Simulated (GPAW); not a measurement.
# Optical spectrum of BP, level by level

How far do the settings move the optical read-outs of BP?

Program: GPAW 26.7.0. Level of theory: DFT, LDA, plane-wave PAW (GPAW data sets), scalar-relativistic, RPA, optical limit. Results are calculated unless marked as measured.

## 1. The starting structure

Symmetry: F-43m, No. 216, cubic system. Conventional cell: a = 4.538 Å, b = 4.538 Å, c = 4.538 Å, α = 90.00°, β = 90.00°, γ = 90.00°. Nearest to P lie 4 B at 1.97 Å. B has 4 P at 1.97 Å nearest. Farther neighbours are not listed.

As a file:

```cif
data_structure
_symmetry_space_group_name_H-M 'P 1'
_symmetry_Int_Tables_number 1
_cell_length_a 3.2089
_cell_length_b 3.2089
_cell_length_c 3.2089
_cell_angle_alpha 60.000
_cell_angle_beta 60.000
_cell_angle_gamma 60.000
_cell_volume 23.36
loop_
_atom_site_label
_atom_site_type_symbol
_atom_site_fract_x
_atom_site_fract_y
_atom_site_fract_z
_atom_site_occupancy
P1 P 0.75000 0.75000 0.75000 1
B2 B 0.00000 0.00000 0.00000 1
```

## 2. Ground state

First the ground state: is it a metal or has it a gap?

This step: DFT, LDA, plane-wave PAW (GPAW data sets), scalar-relativistic, ground state (GPAW 26.7.0).

Contents of gs.py:

```python
from ase import Atoms
from ase.dft.bandgap import bandgap
from gpaw import GPAW, PW, FermiDirac

atoms = Atoms(['P', 'B'],
              cell=[[0.000000000000, 2.269000000000, 2.269000000000],
                    [2.269000000000, 0.000000000000, 2.269000000000],
                    [2.269000000000, 2.269000000000, 0.000000000000]],
              scaled_positions=[[0.750000000000, 0.750000000000, 0.750000000000],
                                [0.000000000000, 0.000000000000, 0.000000000000]],
              pbc=[True, True, True])
atoms.calc = GPAW(mode=PW(450), xc='LDA', kpts={'size': (8, 8, 8), 'gamma': True},
                  occupations=FermiDirac(0.05), maxiter=150, txt='gs.txt')
print('energy (eV)', atoms.get_potential_energy())
print('Fermi level (eV)', atoms.calc.get_fermi_level())
print('valence electrons', atoms.calc.get_number_of_electrons())
print('gap (eV)', bandgap(atoms.calc, output=None)[0])
print('direct gap (eV)', bandgap(atoms.calc, direct=True, output=None)[0])
atoms.calc.write('gs.gpw')
```

On the command line:

```sh
$ OMP_NUM_THREADS=1 python gs.py
```

Numbers of over 12 decimals in the logs are rounded to 6 here.

Log:

```text
__  _  _
 | _ |_)|_||  |
 |__||  | ||/\| - 26.7.0

Versions:
  Python: 3.12.14
  ASE:    3.29.0
  Numpy:  2.5.5
  Scipy:  1.18.1
  Libxc:  7.0.0

Input parameters:
  mode=PW(ecut=450.000000),
  kpts=MonkhorstPack(size=(8, 8, 8), gamma=True),
  maxiter=150,
  occupations=Occupations(name='fermi-dirac', width=0.05, fixmagmom=False),
  xc=XC(name='LDA')

Diagonalizing LCAO Hamiltonian
Converting LCAO to pw mode

[...]
|          6 |        11.382 |     0.000 |
|          7 |        15.382 |     0.000 |

Gap: 1.219 eV
Transition (v -> c):
  (s=0, k=0, n=3, [0.00, 0.00, 0.00]) -> (s=0, k=12, n=4, [0.38, 0.38, 0.00])
Direct/indirect transitions are different
Direct gap: 3.379 eV
Transition at: (s=0, k=0, n=3, [0.00, 0.00, 0.00])

--- standard output ---
energy (eV) -14.344987
Fermi level (eV) 8.592555
valence electrons 8.0
gap (eV) 1.218917
direct gap (eV) 3.378967
[key lines of the parts left out:]
Converged in 8 steps
Free energy:     -14.344987
dipole moment: (-3.348544, -3.348544, -3.348544)  # |e|*Ang
```

Wall time 3.2 s (1 thread of Arm Neoverse V1, shared host); peak memory 0.12 GiB.

Read-outs, printed or worked out from the files:

- energy: -14.34 eV
- Fermi energy: 8.593 eV
- gap on the k-mesh: 1.219 eV
- direct gap on the mesh: 3.379 eV
- electrons: 8

There is a gap, 1.22 eV on this mesh (points off the mesh can give less), so no carriers' term is needed.

## 3. Bands for the response

The response needs many more empty bands than the density does.

This step: DFT, LDA, plane-wave PAW (GPAW data sets), scalar-relativistic, bands at fixed density (GPAW 26.7.0).

Contents of nscf.py:

```python
from ase.dft.bandgap import bandgap
from gpaw import GPAW, FermiDirac

calc = GPAW('gs.gpw').fixed_density(kpts={'size': (16, 16, 16), 'gamma': True}, nbands=25, convergence={'bands': 19},
                                    occupations=FermiDirac(0.001), txt='nscf.txt')
print('gap (eV)', bandgap(calc, output=None)[0])
print('direct gap (eV)', bandgap(calc, direct=True, output=None)[0])
print('top band over the Fermi level (eV)', min(calc.get_eigenvalues(kpt=k)[18] for k in range(len(calc.get_ibz_k_points()))) - calc.get_fermi_level())
calc.write('full.gpw', mode='all')
```

On the command line:

```sh
$ OMP_NUM_THREADS=1 python nscf.py
```

Log:

```text
Diagonalizing LCAO Hamiltonian
Converting LCAO to pw mode
convergence criteria:
- Maximum integral of absolute [eigenst]ate change: 4e-08 eV^2 / valence electron
maximum number of iterations: 150

SCF iterations
|iter     |      energy | eigst |  dens |
|iter:   1||             | +3.10 |       |
|iter:   2||             | +1.34 |       |
|iter:   3||             | -0.96 |       |
|iter:   4||             | -2.62 |       |
|iter:   5||             | -4.51 |       |
|iter:   6||             | -6.04 |       |
|iter:   7||             | -7.31 |       |
|iter:   8||             | -8.28c|       |
SCF steps: 8
  __  _  _
 | _ |_)|_||  |
 |__||  | ||/\| - 26.7.0

Versions:
  Python: 3.12.14
  ASE:    3.29.0
  Numpy:  2.5.5
  Scipy:  1.18.1
  Libxc:  7.0.0

Input parameters:
  mode=PW(ecut=450.000000),
  convergence={'bands': 19},
  gpts=array([16, 16, 16]),
  kpts=MonkhorstPack(size=(16, 16, 16), gamma=True),
  maxiter=150,
  nbands=25,
  occupations=Occupations(name='fermi-dirac', width=0.001, fixmagmom=False),
  parallel={},
  xc=XC(name='LDA')

--- standard output ---
gap (eV) 1.199708
direct gap (eV) 3.378967
top band over the Fermi level (eV) 28.675405
```

The job ended after 24 s (1 thread; peak memory 0.17 GiB).

This step gave:

| Quantity | Value |
| --- | --- |
| gap on the k-mesh | 1.200 eV |

## 4. Dielectric function, RPA

Local fields let the induced charge screen the field inside the cell, which as a rule lowers ε, most along directions where the density is uneven.

This step: DFT, LDA, plane-wave PAW (GPAW data sets), scalar-relativistic, RPA, optical limit (GPAW 26.7.0).

Contents of df.py:

```python
from gpaw.response.df import DielectricFunction

df = DielectricFunction('full.gpw', frequencies={'type': 'nonlinear', 'domega0': 0.03, 'omega2': 8},
                        ecut=30,
                        eta=0.1,
                        nbands=19,
                        txt='df.txt')
for direction in ['x']:
    df.get_dielectric_function(xc='RPA', direction=direction, filename=f'df_{direction}.csv')
```

On the command line:

```sh
$ OMP_NUM_THREADS=1 python df.py
```

Log:

```text
Using integrator: PointIntegrator
NonLinearFrequencyDescriptor(from 0.000 to 52.232 eV, 471 points)
Nonperiodic BCs:  [False False False]
Using integrator: PointIntegrator
NonLinearFrequencyDescriptor(from 0.000 to 52.232 eV, 471 points)
Nonperiodic BCs:  [False False False]

Calculating chi0 body with:
    Ground state adapter containing:
    Number of spins: 1
    Number of kpoints: 4096
    Number of irreducible kpoints: 145
    Number of completely occupied states: 4
    Number of partially occupied states: 4

    Linear response parametrization:
    q_c: [0.0, 0.0, 0.0]
[...]
Calculating chi0 optical extensions with:
    Ground state adapter containing:
    Number of spins: 1
    Number of kpoints: 4096
    Number of irreducible kpoints: 145
    Number of completely occupied states: 4
    Number of partially occupied states: 4

    Linear response parametrization:
    Number of frequency points: 471
    Planewave cutoff: 30.0
    Number of bands: 19
    Number of planewaves: 15
    Broadening (eta): 0.1
Integrating chi0 head and wings.

Symmetries of q_c:
    Direct symmetries (Uq -> q): 24
    Indirect symmetries (TUq -> q): 24
In total 48 allowed symmetries.

145 groups of equivalent kpoints. 96.4599609375% reduction.

Integral kind: spectral function wings
```

Run time: 4.8 s. Hardware: 1 thread; peak memory 0.2 GiB.

This step gave:

| Quantity | Value |
| --- | --- |
| electronic dielectric constant ε∞, mean over x, y and z (by symmetry where fewer were run) | 9.079 |
| main peak of Im epsilon, first axis | 6.260 eV |

The Im ε, E ∥ x has structure finer than the step of the table below, so its rows give means over 1 eV, whole bins alone (the curve runs from 0 to 25.0 eV). Peaks (eV: height): 5.8: 32.0, 6.3: 32.5.

Values under the direct gap are tails of Lorentzian lines. The Im ε, E ∥ x by photon energy; means over each step:

photon energy (eV), Im ε, E ∥ x and a bar:
```
        1        0.1 
        2        0.1 
        3        0.6 #
        4        4.9 #####
        5       12.5 ##############
        6       26.9 ##############################
        7       10.6 ############
        8        8.2 #########
        9        4.2 #####
       10        3.2 ####
       11        2.4 ###
       12        1.7 ##
       13        1.4 ##
       14        1.0 #
       15        0.8 #
       16        0.7 #
       17        0.5 #
       18        0.4 
       19        0.4 
       20        0.4 
       21        0.3 
       22        0.3 
       23        0.3 
       24        0.1
```

## 5. Fewer bands

Transitions reach only as high as the empty bands summed, and the bands left out also lower the static response.

df.py, as its differences from that of step 4:

```diff
@@ -5,3 +5,3 @@
                         eta=0.1,
-                        nbands=19,
+                        nbands=9,
                         txt='df.txt')
```

On the command line:

```sh
$ OMP_NUM_THREADS=1 python df.py
```

Log:

```text
Using integrator: PointIntegrator
NonLinearFrequencyDescriptor(from 0.000 to 30.464 eV, 395 points)
Nonperiodic BCs:  [False False False]
Using integrator: PointIntegrator
NonLinearFrequencyDescriptor(from 0.000 to 30.464 eV, 395 points)
Nonperiodic BCs:  [False False False]

Calculating chi0 body with:
    Ground state adapter containing:
    Number of spins: 1
    Number of kpoints: 4096
    Number of irreducible kpoints: 145
    Number of completely occupied states: 4
    Number of partially occupied states: 4

    Linear response parametrization:
    q_c: [0.0, 0.0, 0.0]
[...]
Calculating chi0 optical extensions with:
    Ground state adapter containing:
    Number of spins: 1
    Number of kpoints: 4096
    Number of irreducible kpoints: 145
    Number of completely occupied states: 4
    Number of partially occupied states: 4

    Linear response parametrization:
    Number of frequency points: 395
    Planewave cutoff: 30.0
    Number of bands: 9
    Number of planewaves: 15
    Broadening (eta): 0.1
Integrating chi0 head and wings.

Symmetries of q_c:
    Direct symmetries (Uq -> q): 24
    Indirect symmetries (TUq -> q): 24
In total 48 allowed symmetries.

145 groups of equivalent kpoints. 96.4599609375% reduction.

Integral kind: spectral function wings
```

The job ended after 3.8 s (1 thread; peak memory 0.2 GiB).

Numbers from this step:

* electronic dielectric constant ε∞, mean over x, y and z (by symmetry where fewer were run): 8.987
* main peak of Im epsilon, first axis: 6.263 eV

The runs together. Im ε against photon energy; read off at these points:

| photon energy (eV) | base run | fewer bands |
| --- | --- | --- |
| 0.0 | 0 | 0 |
| 1.0 | 0.0512 | 0.0509 |
| 2.0 | 0.133 | 0.133 |
| 3.0 | 0.415 | 0.413 |
| 4.0 | 4.30 | 4.27 |
| 5.0 | 10.2 | 10.1 |
| 5.8 | 30.8 | 30.6 |
| 6.0 | 20.6 | 20.4 |
| 6.3 | 31.4 | 31.3 |
| 7.0 | 10.1 | 10.1 |
| 8.0 | 9.29 | 9.32 |
| 9.0 | 4.05 | 4.13 |
| 10.0 | 3.34 | 3.41 |
| 11.0 | 2.46 | 2.56 |
| 12.0 | 1.83 | 1.78 |
| 13.0 | 1.50 | 1.38 |
| 14.0 | 1.12 | 0.982 |
| 15.0 | 0.896 | - |
| 16.0 | 0.659 | - |
| 17.0 | 0.519 | - |
| 18.0 | 0.427 | - |
| 19.0 | 0.354 | - |
| 20.0 | 0.374 | - |
| 21.0 | 0.318 | - |
| 22.0 | 0.303 | - |
| 23.0 | 0.269 | - |
| 24.0 | 0.122 | - |

ε∞ goes from 9.08 to 8.99 and the main peak stays at 6.26 eV, at about the same cost with the bands' step included (this step alone took 3.8 s, against 4.8 s).

## 6. Scissors of 1 eV

The gap is opened by hand; the transitions move up and the static response falls.

df.py, as its differences from that of step 5:

```diff
@@ -5,3 +5,4 @@
                         eta=0.1,
-                        nbands=9,
+                        nbands=19,
+                        eshift=1,
                         txt='df.txt')
```

On the command line:

```sh
$ OMP_NUM_THREADS=1 python df.py
```

Log:

```text
Using integrator: PointIntegrator
NonLinearFrequencyDescriptor(from 0.000 to 52.232 eV, 471 points)
Nonperiodic BCs:  [False False False]
Using integrator: PointIntegrator
NonLinearFrequencyDescriptor(from 0.000 to 52.232 eV, 471 points)
Nonperiodic BCs:  [False False False]

Calculating chi0 body with:
    Ground state adapter containing:
    Number of spins: 1
    Number of kpoints: 4096
    Number of irreducible kpoints: 145
    Number of completely occupied states: 4
    Number of partially occupied states: 4

    Linear response parametrization:
    q_c: [0.0, 0.0, 0.0]
[...]
Calculating chi0 optical extensions with:
    Ground state adapter containing:
    Number of spins: 1
    Number of kpoints: 4096
    Number of irreducible kpoints: 145
    Number of completely occupied states: 4
    Number of partially occupied states: 4

    Linear response parametrization:
    Number of frequency points: 471
    Planewave cutoff: 30.0
    Number of bands: 19
    Number of planewaves: 15
    Broadening (eta): 0.1
Integrating chi0 head and wings.

Symmetries of q_c:
    Direct symmetries (Uq -> q): 24
    Indirect symmetries (TUq -> q): 24
In total 48 allowed symmetries.

145 groups of equivalent kpoints. 96.4599609375% reduction.

Integral kind: spectral function wings
```

Run time: 4.3 s. Hardware: 1 thread; peak memory 0.2 GiB.

Read-outs, printed or worked out from the files:

```
electronic dielectric constant ε∞, mean over x, y and z (by symmetry where fewer were run) : 7.955
main peak of Im epsilon, first axis                                                        : 7.256 eV
```

The Im ε has structure finer than the step of the table below, so its rows give means over 0.5 eV, whole bins alone (the curve runs from 0 to 25.0 eV). Peaks (eV: height): base run 5.77: 32.0, 6.28: 32.5; scissors of 1 eV 6.76: 32.0, 7.27: 32.8.

The runs together. Table of Im ε by photon energy; means over each step:

| photon energy (eV) | base run | scissors of 1 eV |
| --- | --- | --- |
| 0.5 | 0.0243 | 0.0145 |
| 1.0 | 0.0515 | 0.0302 |
| 1.5 | 0.0858 | 0.0484 |
| 2.0 | 0.135 | 0.0710 |
| 2.5 | 0.219 | 0.102 |
| 3.0 | 0.452 | 0.148 |
| 3.5 | 2.47 | 0.231 |
| 4.0 | 4.71 | 0.462 |
| 4.5 | 7.33 | 2.48 |
| 5.0 | 11.3 | 4.73 |
| 5.5 | 24.5 | 7.34 |
| 6.0 | 26.3 | 11.3 |
| 6.5 | 19.8 | 24.5 |
| 7.0 | 10.5 | 26.4 |
| 7.5 | 7.66 | 19.8 |
| 8.0 | 8.79 | 10.5 |
| 8.5 | 6.34 | 7.70 |
| 9.0 | 4.08 | 8.81 |
| 9.5 | 3.10 | 6.38 |
| 10.0 | 3.35 | 4.10 |
| 10.5 | 3.07 | 3.11 |
| 11.0 | 2.38 | 3.37 |
| 11.5 | 1.63 | 3.08 |
| 12.0 | 1.78 | 2.40 |
| 12.5 | 1.67 | 1.64 |
| 13.0 | 1.45 | 1.79 |
| 13.5 | 0.991 | 1.68 |
| 14.0 | 1.08 | 1.47 |
| 14.5 | 0.958 | 1.00 |
| 15.0 | 0.856 | 1.09 |
| 15.5 | 0.709 | 0.969 |
| 16.0 | 0.673 | 0.862 |
| 16.5 | 0.598 | 0.717 |
| 17.0 | 0.517 | 0.679 |
| 17.5 | 0.463 | 0.604 |
| 18.0 | 0.431 | 0.524 |
| 18.5 | 0.404 | 0.468 |
| 19.0 | 0.365 | 0.437 |
| 19.5 | 0.354 | 0.408 |
| 20.0 | 0.377 | 0.370 |
| 20.5 | 0.405 | 0.359 |
| 21.0 | 0.317 | 0.382 |
| 21.5 | 0.265 | 0.412 |
| 22.0 | 0.306 | 0.322 |
| 22.5 | 0.332 | 0.272 |
| 23.0 | 0.275 | 0.311 |
| 23.5 | 0.192 | 0.340 |
| 24.0 | 0.123 | 0.281 |
| 24.5 | 0.0951 | 0.195 |

ε∞ goes from 9.08 to 7.96 and the main peak goes from 6.26 to 7.26 eV, at about the same cost with the bands' step included (this step alone took 4.3 s, against 4.8 s).

(Continued in part 2 of 2.)

[Machine, clock and banner lines and Python warnings are left out of the logs.]

[Logs are printed without paths, hosts, clocks, repeated set-up lines and the standing remarks that a program may print on its own settings, such as how far it seeks lower states.]

[Hosts, paths, dates, database ids (printed as entryN), source tags and the programs' standing remarks are cut or masked in the printed files.]
